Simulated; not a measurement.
## Cu2Se, mode at q = (0, -0.5, -0.5) of 64.0i cm⁻¹, pattern of space group no. 63: energy from the parent against largest atomic shift, fitted and tested on a withheld row

System: Cu2Se, mode at q = (0, -0.5, -0.5) of 64.0i cm⁻¹, pattern of space group no. 63, 4 Cu and 2 Se in the cell. Cell as run: a = 4.043, b = 4.043, c = 5.718 Å, angles 90.0, 90.0, 90.0°, 6 atoms. From the study “Cu2Se (Fm-3m): a soft mode frozen in”.

Method: DFT PBEsol, scalar-relativistic, plane waves, PAW; PAW set soft_1. Settings shared by all rows: cutoff 420 eV, Methfessel-Paxton occupations, smearing width 0.2 eV. Each path keeps the symmetry of its pattern, so a lower phase may lie along a pattern not tried.

Results; the value marked ? is withheld:

```csv
largest atomic shift (Å),energy from the parent (meV/atom)
0,0.00
0.04,-0.75
0.08,?
0.14,-6.56
0.22,-5.00
0.32,38.22
```

**Question.** Choose a law, fit it, and give the withheld energy from the parent (largest atomic shift = 0.08 Å).

**Law.** Measured from the parent, where it is zero, the energy is expanded in even powers of the amplitude, as for a mode whose two signs are alike. In symbols, E = c2 u² + c4 u⁴ + c6 u⁶, with energy from the parent in meV/atom.

**Fit.** Least squares on 4 rows gives c2 = -483.037, c4 = 7382.69 and c6 = 9564.53.

```csv
largest atomic shift (Å),computed,fit,computed − fit
0.04,-0.75,-0.754,0.004
0.14,-6.56,-6.559,-0.001
0.22,-5.00,-5.000,0.000
0.32,38.22,38.220,0.000
```

The quadratic term is negative, so the parent is unstable along this mode; the fit's minimum lies at u = 0.176 Å, 7.59 meV/atom down.

**Prediction.** At largest atomic shift = 0.08 Å the law predicts -2.787 meV/atom. The computed value is -2.77 meV/atom, 0.017 above the prediction. The row lies between fitted rows, so this is an interpolation.

Measured cost of this study's runs, whether or not they are used above (PBEsol, Cu2Se, cutoff 420 eV), all on 4 threads of Arm Neoverse V1, shared host:

| run | atoms | k-mesh | q-mesh | runs | wall time |
| --- | --- | --- | --- | --- | --- |
| SCF | 3 | 6×6×6 | – | 1 | 1.2 s |
| cell relaxation | 3 | 12×12×12 | – | 2 | 4.2 to 9.5 s each |
| DFPT phonons | 3 | 12×12×12 | – | 1 | 25 s |
| DFPT phonons | 3 | 12×12×12 | 4×4×4 | 3 | 14 to 15 min each |
| SCF | 3 | 12×12×12 | – | 2 | 1.9 to 2 s each |
| SCF | 6 | 10×10×6 | – | 13 | 9.4 to 24 s each |
| cell relaxation | 6 | 10×10×6 | – | 1 | 3.9 min |
| cell relaxation | 6 | 8×8×8 | – | 1 | 58 s |
| DFPT phonons | 6 | 8×8×8 | – | 1 | 4.8 min |

[Logs are printed without paths, hosts, clocks, repeated set-up lines and the standing remarks that a program may print on its own settings, such as how far it seeks lower states.]

[Hosts, paths, dates, database ids (printed as entryN), source tags and the programs' standing remarks are cut or masked in the printed files.]
